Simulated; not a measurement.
# The hydrogen on a lattice site H_O in In2Si2O7 (C2/m) at charge +1, part 2 of 2

One charge state (+1) of a hydrogen on a lattice site in In2Si2O7 (C2/m), run in a cell of 44 host atoms with 1 O taken out and 1 H put in.

Plane-wave PAW DFT, PBEsol; relaxation and single points of a defect supercell at fixed charge in a uniform background.

So far: The starting structure; Geometry, PBEsol.

### Step 3. Single point on the relaxed structure

Level of this step: plane-wave PAW DFT, PBEsol; single point of a charged defect supercell on the structure relaxed with PBEsol.

The relaxed structure is kept and the sampling changed to a 2×2×2 shifted mesh. This run also reports how far each state near the gap is spread.

The sampling is now a 2×2×2 shifted mesh.

qp1.point/input.yaml

```yaml
crystal:
  checkpoint: "../qp1.relax.run"
  host: checkpoint
total_charge: 1
basis:
  ecutwfc: 420
  xc_grid: 2
hamiltonian:
  xc: pbesol
kpoints:
  mp_grid: { grid: [2, 2, 2], shift: [0.5, 0.5, 0.5] }
scf:
  occupations: { method: fermi_dirac, width: 0.01 }
  max_iter: 100
output:
  forces: true
  eigenvalues: true
  charged_corrections:
    epsilon: [[3.69, 0.0, 0.05], [0.0, 3.5, 0.0], [0.05, 0.0, 3.36]]
    static_epsilon: [[11.04, 0.0, -1.11], [0.0, 8.85, 0.0], [-1.11, 0.0, 8.65]]
    defect_position: [0.569902, 0.648773, 0.585768]
  eigenstates: { localisation: true }
  populations: true
  band_densities: [{ bands: [v1, v1] }, { bands: [c1, c1] }]
  write_density: true
  write_potential: true
  volumetric_format: npy
checkpoint:
  read: "../qp1.relax.run"
  write: "../qp1.point.run"
  compress: false
  write_wavefunctions: false
  write_every: 100000
```

Command:

```bash
$ dft run input.yaml --threads 8 --pin off --max-ram 13189MiB --backend cpu --events-out ev --progress --plain --runs-dir out
```

Numbers of over 12 decimals in the logs are rounded to 6 here.

Output:

```text
[...]
crystal.checkpoint: the structure is that of <dir>, a `relax` run, at its step 8: its result, under pbesol at a charge of 1 e; 44 atoms read, 0 with a starting moment; crystal.structure_sha256 for this input is
[...]
Crystal: 44 atoms, lattice volume = 528.894 Å³
Basis set: ecut = 420 eV, 10349 PW (Γ), exchange–correlation on 144×100×150 points (8 copies of the dense FFT grid, shifted against one another)
Bands: 193, of which v1, the nominal top of the filled ones, is band 149 counted from 1 (148 counted from 0)
Symmetry: 1 space group operations
[...]
k-points: 4 of 8 (time reversal used)
[...]
iter 1 solved again at ethr=5.73e-7 eV; its pass at ethr=3.10e-3 eV (dr2=1.71e-3 eV) is discarded
[...]
SCF iter   6: F=-64370.635512 eV  HF=-64370.635512 eV  |F-HF|=1.06e-8  |Δ(HF+E_count)|=   3.88e-8  Δρ=2.54e-6  dr2=3.21e-8  ethr=3.36e-11  ⟨swp⟩=7.5  Hψ=4961  notcnv=0
SCF 1 converged in 6 iterations: F = -64370.635512 eV  dr2 = 3.21e-8
[...]
SCF converged after 6 iterations
Free energy (F): -64370.635512 eV
[...]
Internal energy: -64370.635512 eV  (E = F + TS)
E sigma→0 (E₀):  -64370.635512 eV
Fermi energy:    7.876079 eV
[...]
--- Forces (eV/Å), atoms counted from 1 ---
  atom   1  In     0.00189449     0.00635420     0.00326122
  atom   2  In    -0.00349819     0.00217376    -0.00726696
  [... 5 atoms left out ...]
  atom   8  In    -0.00328631     0.00101872     0.00338638
  [... 2 atoms left out ...]
  atom  11  Si    -0.00578512     0.04096089    -0.04718190
  [... 6 atoms left out ...]
  atom  18  O      0.03715213     0.01556671    -0.01890997
  atom  19  O     -0.00629896     0.00758987     0.00421910
  [... 1 atom left out ...]
  atom  21  O     -0.00139165    -0.01796692     0.00139303
  [... 6 atoms left out ...]
  atom  28  H     -0.01836948    -0.02562401     0.02009365
  [... 6 atoms left out ...]
  atom  35  O     -0.01424547     0.00817912     0.00797456
  [... 2 atoms left out ...]
  atom  38  O      0.02262628     0.00350444     0.02222250
  [... 4 atoms left out ...]
  atom  43  O      0.02517075     0.00741143     0.03979916
  [... 1 atom left out ...]
  max |Σ_I F_I| component: 5.89e-5 eV/Å
[...]
F Makov-Payne    = n/a  (the rows are of the electrons' constant alone; dft place-levels tells what screens the charge)
[...]
--- Band table (eV) ---
[...]
[... further k-points left out ...]
--- Löwdin populations: 44 sites ---
  site symbol       q [e]
     0     In     11.7450
     1     In     11.7510
  [... 5 atoms left out ...]
     7     In     11.7690
  [... 2 atoms left out ...]
    10     Si      2.4516
  [... 6 atoms left out ...]
    17      O      6.7172
    18      O      6.7455
  [... 1 atom left out ...]
    20      O      6.7291
  [... 6 atoms left out ...]
    27      H      1.1778
  [... 6 atoms left out ...]
    34      O      6.7628
  [... 2 atoms left out ...]
    37      O      6.7402
  [... 4 atoms left out ...]
    42      O      6.7413
  [... 1 atom left out ...]
  spilling = 0.007323 (of n_electrons = 298.000000)
--- Band densities, each state counted as filled ---
  window                                       electrons  max residual (eV)  cut levels
  bands: [v1, v1]                               2.000000             1.2e-9           0
  bands: [c1, c1]                               2.000000             5.4e-5           0
```

Elapsed: 24 s, on 8 threads of Arm Neoverse N1, shared host; peak memory 2.2 GiB.

Under PBEsol at a 2×2×2 shifted mesh the largest force component on this structure is 0.05 eV/Å.

From eigenstates.tsv, first k-point; energies on the run's zero. The participation number counts the atoms that a state is spread over, of 44; bands count from 0.

| spin | band | energy (eV) | occupation | participation | largest share on | share |
| --- | --- | --- | --- | --- | --- | --- |
| both | 143 | 5.868 | 2.00 | 20.4 | O34 | 0.10 |
| both | 144 | 5.898 | 2.00 | 21.4 | O37 | 0.09 |
| both | 145 | 5.947 | 2.00 | 21.9 | O23 | 0.08 |
| both | 146 | 5.999 | 2.00 | 11.8 | O43 | 0.15 |
| both | 147 | 6.024 | 2.00 | 18.8 | O40 | 0.11 |
| both | 148 | 6.146 | 2.00 | 8.6 | O41 | 0.20 |
| both | 149 | 9.594 | 0.00 | 30.4 | In8 | 0.09 |
| both | 150 | 10.258 | 0.00 | 12.7 | In8 | 0.21 |
| both | 151 | 10.857 | 0.00 | 9.8 | In2 | 0.27 |
| both | 152 | 11.332 | 0.00 | 18.7 | In4 | 0.15 |
| both | 153 | 11.556 | 0.00 | 22.6 | In7 | 0.11 |

Under PBEsol at the first k-point of a 2×2×2 shifted mesh, the highest filled state is spread over 9 of 44 atoms, and the lowest empty one, 3.45 eV above it, is spread over 30 of 44 atoms.

Valence electrons by atom (Löwdin), nearest atoms first, with the excess over far atoms of the same element, which can also hold differences between inequivalent host sites (the log counts sites from 0):

| atom | distance from the centre (Å) | electrons | excess |
| --- | --- | --- | --- |
| H28 | 0.23 | 1.178 | - |
| Si11 | 1.73 | 2.452 | 0.146 |
| In8 | 2.25 | 11.769 | 0.022 |
| In2 | 2.47 | 11.751 | 0.004 |
| O18 | 2.54 | 6.717 | -0.024 |
| O38 | 2.60 | 6.740 | -0.002 |
| O21 | 2.70 | 6.729 | -0.013 |
| O35 | 2.70 | 6.763 | 0.021 |

Smooth density of the highest filled band in the ac plane at fractional y = 0.649, through the centre, with atoms of In and Si and O and H within 0.45 Å of it.

Ten steps, logarithmic in the rise over the least value, from '0' (0.000 Å⁻³) to '9' (0.064 Å⁻³), each cell a mean:
```
0000000000000000122221000000
0000000111000011222211000000
0001100122101111344421000000
0011110012210111246764100000
0001110000000001136998410000
1100011100000000013699730111
3211001110000000001256641123
6642100000000000000012221134
6884200000000000000011100124
4786200000000001100001101111
2366410001100001110000001222
1135431000110000010000001121
2332221000011000000000000000
4676421112100000000000000001
4789852123200000000000000001
2589963013320000001100000001
1245665322321000001111000000
0001589853111000000121100000
1001478875201110000001100001
2210246665312442100000000001
3431012333212477310000000001
1342000111101367653100000000
1122100011111123575210000000
0011100001111100245321000000
```
Columns run along a (9.9 Å), rows up along c (10.9 Å). Atoms in or near the plane, at fractional coordinates: In at (0.34, 0.35), In at (0.32, 0.88), Si at (0.90, 0.09), Si at (0.90, 0.60), O at (0.57, 0.09), H at (0.59, 0.56), O at (0.08, 0.08), O at (0.08, 0.57).

Smooth density of the lowest empty band in the ac plane at fractional y = 0.649, through the centre, with atoms of In and Si and O and H within 0.45 Å of it.

Ten even steps from '0' (-1.32 × 1e-2 Å⁻³) to '9' (3.14 × 1e-2 Å⁻³), each cell a mean:
```
3333334454333333333333333333
3333334334543333333333333333
3332334300465433333333333333
3333333441157543333333333333
3333343345567754333333333333
3333333334567754333333333333
3333333333345554433333333333
3333333333333334443333333333
4543333333333333334333333333
3685333333333455433433333333
3355333333333468963443333333
3333333333333347874334333333
3333333333333334554333333333
3333333333333333343333333333
3323333322333333333333333333
3333333331234333333333333333
3333343333233433333333333333
3333333333333333333333333333
3333333333333333333333333333
3333333333333333333333333333
3443333333333345433333333333
3477333333333346743333333333
3356433333333333553333333333
3333333433333333333333333333
```
Columns run along a (9.9 Å), rows up along c (10.9 Å). Atoms in or near the plane, at fractional coordinates: In at (0.34, 0.35), In at (0.32, 0.88), Si at (0.90, 0.09), Si at (0.90, 0.60), O at (0.57, 0.09), H at (0.59, 0.56), O at (0.08, 0.08), O at (0.08, 0.57).

Electrostatic potential energy in the ac plane at fractional y = 0.649, through the centre, with atoms of In and Si and O and H within 0.45 Å of it. With pseudopotentials it is smooth inside the atoms' cores, unlike the true potential.

Ten even steps from '0' (-35 eV) to '9' (13 eV), each cell a mean:
```
8899874346899988788999999998
9999973001589998888999999999
9999984100048999998999999999
9999887410015899999889999999
9998768852114799999746999999
9988877987656789999975799999
9998889999988899999998777899
8899889999999999999998521478
4348999999999998999998610026
5102899999999985489999850002
6521599999999996138999986201
7887788999999988768999999865
8999987678999998888999999998
9999985213689998888999999999
9999986200147999999999999999
9998688400004899999999999999
9998547841002689999878999999
9988878986423689999987899999
9998889999877789999998777899
7899999999999878999998522478
3248999999999721489998610026
5102899999999930028999840002
6632699999999984015999985201
6888887889999988657999999765
```
Columns run along a (9.9 Å; values clipped at the 3rd and 97th percentile), rows up along c (10.9 Å). Atoms in or near the plane, at fractional coordinates: In at (0.34, 0.35), In at (0.32, 0.88), Si at (0.90, 0.09), Si at (0.90, 0.60), O at (0.57, 0.09), H at (0.59, 0.56), O at (0.08, 0.08), O at (0.08, 0.57).

### Step 4. A series in potentials

qp1.s0/input.yaml

```yaml
crystal:
  checkpoint: "../qp1.relax.run"
  host: checkpoint
total_charge: 1
basis:
  ecutwfc: 420
  xc_grid: 2
hamiltonian:
  xc: pbesol
  pseudopotentials: { kind: paw, source: dft }
kpoints:
  mp_grid: { grid: [2, 2, 2], shift: [0.5, 0.5, 0.5] }
scf:
  occupations: { method: fermi_dirac, width: 0.01 }
  max_iter: 100
output:
  forces: true
  eigenvalues: true
  charged_corrections:
    epsilon: [[3.69, 0.0, 0.05], [0.0, 3.5, 0.0], [0.05, 0.0, 3.36]]
    static_epsilon: [[11.04, 0.0, -1.11], [0.0, 8.85, 0.0], [-1.11, 0.0, 8.65]]
    defect_position: [0.569902, 0.648773, 0.585768]
checkpoint:
  write: "../qp1.s0.run"
  compress: false
  write_wavefunctions: false
  write_every: 100000
```

Single points on the same structure, on Arm Neoverse N1, shared host:

| setting | threads | largest force (eV/Å) | SCF cycles | time | peak memory (GiB) |
| --- | --- | --- | --- | --- | --- |
| hard PAW | 8 | 0.258 | 12 | 29 s | 2.6 |
| hard PAW | 8 | 0.042 | 12 | 44 s | 3.9 |
| hard PAW | 8 | 0.041 | 12 | 66 s | 5.6 |
| norm-conserving | 8 | 0.122 | 11 | 37 s | 2.9 |
| norm-conserving | 8 | 0.105 | 11 | 70 s | 5.0 |
| norm-conserving | 8 | 0.108 | 11 | 1.8 min | 7.6 |

### Step 5. Outcome

| Property | Result |
| --- | --- |
| charge | +1 |
| total moment | none, the run has no spin polarisation |
| energy gained in the first finished relaxation of this state as set up | 3.23 eV, from the randomly displaced start |
| largest displacement from the ideal sites | 0.24 Å |
| neighbours of H28 | Si 1.56, In 2.27, O 2.48, O 2.60, O 2.62, In 2.69, O 2.69, O 2.73 Å |
| move of H28 off its site | 0.22 Å |
| highest filled state at the first k-point | spread over 9 of 44 atoms |
| lowest empty state at the first k-point | 3.45 eV above it, spread over 30 of 44 atoms |

At charge +1 the cell relaxes by 3.23 eV from its start (a figure that depends in part on that start) in its first finished relaxation; after the last one (PBEsol) atoms stand up to 0.24 Å from the ideal sites; at the first k-point the highest filled state is spread over 9 of 44 atoms and the lowest empty one lies 3.45 eV above it. The energy fell by 3.235 eV from the randomly displaced start; against the sites as typed, In2 ends farthest off, by 0.24 Å, once the mean shift is taken out. What this leaves open: the images are only 7.3 Å apart; PBEsol makes the gap too small and tends to spread out bound carriers; spin–orbit coupling, which can matter with heavy atoms, is left out.

[Logs are printed without paths, hosts, clocks, repeated set-up lines and the standing remarks that a program may print on its own settings, such as how far it seeks lower states.]

[Hosts, paths, dates, database ids (printed as entryN), source tags and the programs' standing remarks are cut or masked in the printed files.]

[A defect's name tells the site on which it was built; relaxed atoms can leave that site.]

[For some hosts the program warned that the k-mesh of the response run may be too coarse for force constants and the static dielectric constant; such warnings are not shown here.]
